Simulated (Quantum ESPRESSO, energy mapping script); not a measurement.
# Spin model of FeSb from collinear orders

How strongly do the moments of FeSb couple under LDA, QE, GBRV? The plan is to run several orders and fit a Heisenberg model.

Program: Quantum ESPRESSO 7.5. Level of theory: LDA; plane waves, collinear spin, no spin–orbit coupling. Results are calculated unless marked as measured.

Report form: the programs' logs are mostly left out.

The database entry behind the starting cell differs from later determinations by our own check (0.1 to 0.3 % short, probably kX units), so it need not match the best structure at ambient conditions.

## 1. Set-up

It takes space group P6_3/mmc (No. 194, hexagonal). The conventional cell has a = 4.060 Å, b = 4.060 Å, c = 5.130 Å, α = 90.00°, β = 90.00°, γ = 120.00°. Nearest to Fe lie 2 Fe at 2.56 Å and 6 Sb at 2.67 Å. Nearest to Sb lie 6 Fe at 2.67 Å. Farther neighbours are not listed.

Structure file:

```cif
data_structure
_symmetry_space_group_name_H-M 'P6_3/mmc'
_symmetry_Int_Tables_number 194
_cell_length_a 4.0600
_cell_length_b 4.0600
_cell_length_c 5.1300
_cell_angle_alpha 90.000
_cell_angle_beta 90.000
_cell_angle_gamma 120.000
_cell_volume 73.23
loop_
_atom_site_label
_atom_site_type_symbol
_atom_site_symmetry_multiplicity
_atom_site_Wyckoff_symbol
_atom_site_fract_x
_atom_site_fract_y
_atom_site_fract_z
_atom_site_occupancy
Fe1 Fe 2 a 0.00000 0.00000 0.00000 1
Sb1 Sb 2 c 0.33333 0.66667 0.25000 1
```

No correction acts on the open shell here, which makes this the cheap baseline. These runs use Quantum ESPRESSO.

## 2. Parallel start in cell A (4 atoms)

The parallel order is the zero of energy for this cell and mesh.

The potential files are GBRV's for LDA; pw.x takes the functional from them.

The input, pw.in:

```
&control
  calculation = 'scf'
  prefix = 'pw'
  outdir = './tmp/'
  pseudo_dir = './pseudo/'
  verbosity = 'low'
/
&system
  ibrav = 0
  nat = 4
  ntyp = 2
  ecutwfc = 45
  ecutrho = 360
  nbnd = 47
  occupations = 'smearing'
  smearing = 'fd'
  degauss = 0.00734986
  nspin = 2
  starting_magnetization(1) = 0.1750
/
&electrons
  conv_thr = 1.0e-08
  electron_maxstep = 120
  mixing_beta = 0.3
  mixing_mode = 'plain'
/
ATOMIC_SPECIES
  Fe 55.8450 Fe.upf
  Sb 121.7600 Sb.upf
CELL_PARAMETERS angstrom
  4.06000000 0.00000000 0.00000000
  -2.03000000 3.51606314 0.00000000
  0.00000000 0.00000000 5.13000000
ATOMIC_POSITIONS crystal
  Fe 0.00000000 0.00000000 0.00000000
  Fe 0.00000000 0.00000000 0.50000000
  Sb 0.33333333 0.66666667 0.25000000
  Sb 0.66666667 0.33333333 0.75000000
K_POINTS automatic
  10 10 7 0 0 0
```

Command:

```
> OMP_NUM_THREADS=1 mpirun -n 4 pw.x -nk 4 -in pw.in > pw.out
```

Elapsed: 62 s, on 4 MPI ranks of Arm Neoverse V2, shared host; peak memory 0.7 GiB.

The run was stopped unfinished when the time set aside for it ran out, so what it printed is not taken as a result.

## 3. Parallel start in cell B (8 atoms)

The parallel order again, as the reference for this cell.

The input, pw.in:

```
&control
  calculation = 'scf'
  prefix = 'pw'
  outdir = './tmp/'
  pseudo_dir = './pseudo/'
  verbosity = 'low'
/
&system
  ibrav = 0
  nat = 8
  ntyp = 2
  ecutwfc = 45
  ecutrho = 360
  nbnd = 89
  occupations = 'smearing'
  smearing = 'fd'
  degauss = 0.00734986
  nspin = 2
  starting_magnetization(1) = 0.1750
/
&electrons
  conv_thr = 2.0e-08
  electron_maxstep = 120
  mixing_beta = 0.3
  mixing_mode = 'plain'
/
ATOMIC_SPECIES
  Fe 55.8450 Fe.upf
  Sb 121.7600 Sb.upf
CELL_PARAMETERS angstrom
  4.06000000 0.00000000 0.00000000
  2.03000000 -3.51606314 -5.13000000
  2.03000000 3.51606314 -5.13000000
ATOMIC_POSITIONS crystal
  Fe 0.00000000 0.00000000 0.00000000
  Fe 0.50000000 0.50000000 0.50000000
  Fe 0.25000000 0.75000000 0.75000000
  Fe 0.75000000 0.25000000 0.25000000
  Sb 0.12500000 0.54166667 0.20833333
  Sb 0.62500000 0.04166667 0.70833333
  Sb 0.87500000 0.45833333 0.79166667
  Sb 0.37500000 0.95833333 0.29166667
K_POINTS automatic
  10 10 10 0 0 0
```

Run time: 62 s. Hardware: 4 MPI ranks; peak memory 4.5 GiB.

The run was stopped unfinished when the time set aside for it ran out, so what it printed is not taken as a result.

## 4. Order 3: parallel, cell C of 8 atoms

A new cell needs its own zero of energy.

The input, pw.in:

```
&control
  calculation = 'scf'
  prefix = 'pw'
  outdir = './tmp/'
  pseudo_dir = './pseudo/'
  verbosity = 'low'
/
&system
  ibrav = 0
  nat = 8
  ntyp = 2
  ecutwfc = 45
  ecutrho = 360
  nbnd = 89
  occupations = 'smearing'
  smearing = 'fd'
  degauss = 0.00734986
  nspin = 2
  starting_magnetization(1) = 0.1750
/
&electrons
  conv_thr = 2.0e-08
  electron_maxstep = 120
  mixing_beta = 0.3
  mixing_mode = 'plain'
/
ATOMIC_SPECIES
  Fe 55.8450 Fe.upf
  Sb 121.7600 Sb.upf
CELL_PARAMETERS angstrom
  -4.06000000 0.00000000 0.00000000
  0.00000000 0.00000000 -5.13000000
  0.00000000 -7.03212628 0.00000000
ATOMIC_POSITIONS crystal
  Fe 0.50000000 0.00000000 0.50000000
  Fe 0.00000000 0.00000000 0.00000000
  Fe 0.50000000 0.50000000 0.50000000
  Fe 0.00000000 0.50000000 0.00000000
  Sb 0.50000000 0.75000000 0.16666667
  Sb 0.00000000 0.75000000 0.66666667
  Sb 0.00000000 0.25000000 0.33333333
  Sb 0.50000000 0.25000000 0.83333333
K_POINTS automatic
  9 7 5 0 0 0
```

It took 62 s on 4 MPI ranks; peak memory 1.8 GiB.

The run was stopped unfinished when the time set aside for it ran out, so what it printed is not taken as a result.

## 5. From energies to couplings

Each energy difference is a sum of couplings weighted by the pairs that the order reverses. A few near shells are fitted to the differences by least squares. Energies are those extrapolated to zero occupation width, not the free energies F.

No pair of orders in one cell converged with its signs kept, so no coupling can be fitted.

## 6. Summary of results

| Property | Result |
| --- | --- |
| couplings | not obtained |

The runs did not converge or finish, so there are no energies to compare.

[Logs and program files are shortened in this print: banners, set-up blocks, solver, clock and traceback lines can be left out without a mark of their own.]

[Logs are printed without paths, hosts, clocks, repeated set-up lines and the standing remarks that a program may print on its own settings, such as how far it seeks lower states.]

[Hosts, paths, dates, database ids (printed as entryN), source tags and the programs' standing remarks are cut or masked in the printed files.]

[Where a cell is said to come from a database of computed structures, the database is the Materials Project.]
